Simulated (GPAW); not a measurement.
Na2S (Fm-3m), treated twice.

The database entry behind the starting cell differs from later determinations by our own check (about 0.15 % long), so it need not match the best structure at ambient conditions.

```cif
data_structure
_symmetry_space_group_name_H-M 'P 1'
_symmetry_Int_Tables_number 1
_cell_length_a 4.6294
_cell_length_b 4.6294
_cell_length_c 4.6294
_cell_angle_alpha 60.000
_cell_angle_beta 60.000
_cell_angle_gamma 60.000
_cell_volume 70.16
loop_
_atom_site_label
_atom_site_type_symbol
_atom_site_fract_x
_atom_site_fract_y
_atom_site_fract_z
_atom_site_occupancy
Na1 Na 0.25000 0.25000 0.25000 1
Na2 Na 0.75000 0.75000 0.75000 1
S3 S 0.00000 0.00000 0.00000 1
```

The cell and positions come from the Crystallography Open Database and are kept as given unless a step says otherwise.

The first (GPAW, G0W0 on PBE, PAW, 4×4×4 mesh, 113 bands, screening to 80 eV, Godby-Needs plasmon pole) moved the gap on the mesh from 2.49 eV to 4.02 eV.

Question: What gap does the second give (GPAW, G0W0 on PBE, PAW, 4×4×4 mesh, 113 bands, screening to 80 eV, full frequency, Hilbert transform)?

4.03 eV, that is +0.01 eV from the first. These two treatments agree here; that need not hold for other pole counts or grids.

These stock PAW sets were not made for GW.

In the G0W0 run levels were corrected at 1 k point alone, so a gap called «on the mesh» is the least over those, and an edge elsewhere would be missed.

Measured cost of this study's runs, whether or not they are used above (GPAW, PBE, Na2S, 3 atoms, k-mesh 4×4×4, cutoff 450 eV), all on 4 MPI ranks of Arm Neoverse V2, shared host:

| run | bands | screening cutoff | frequencies | wall time |
| --- | --- | --- | --- | --- |
| states at fixed density | 123 | – | – | 9.3 s |
| G0W0 | 113 | 80 eV | plasmon pole | 19 s |
| G0W0 | 113 | 80 eV | full frequency | 33 s |

Each time is that of one step. Some steps read the files of earlier runs, which need not all be listed here.

[Paths, hosts, dates, memory and timing lines, banners, echoed tables and standing remarks are left out of the program output.]

[Logs are printed without paths, hosts, clocks, repeated set-up lines and the standing remarks that a program may print on its own settings, such as how far it seeks lower states.]

[Runs of the session that timed out or met a known fault of the program may be left out.]

[Hosts, paths, dates, database ids (printed as entryN), source tags and the programs' standing remarks are cut or masked in the printed files.]
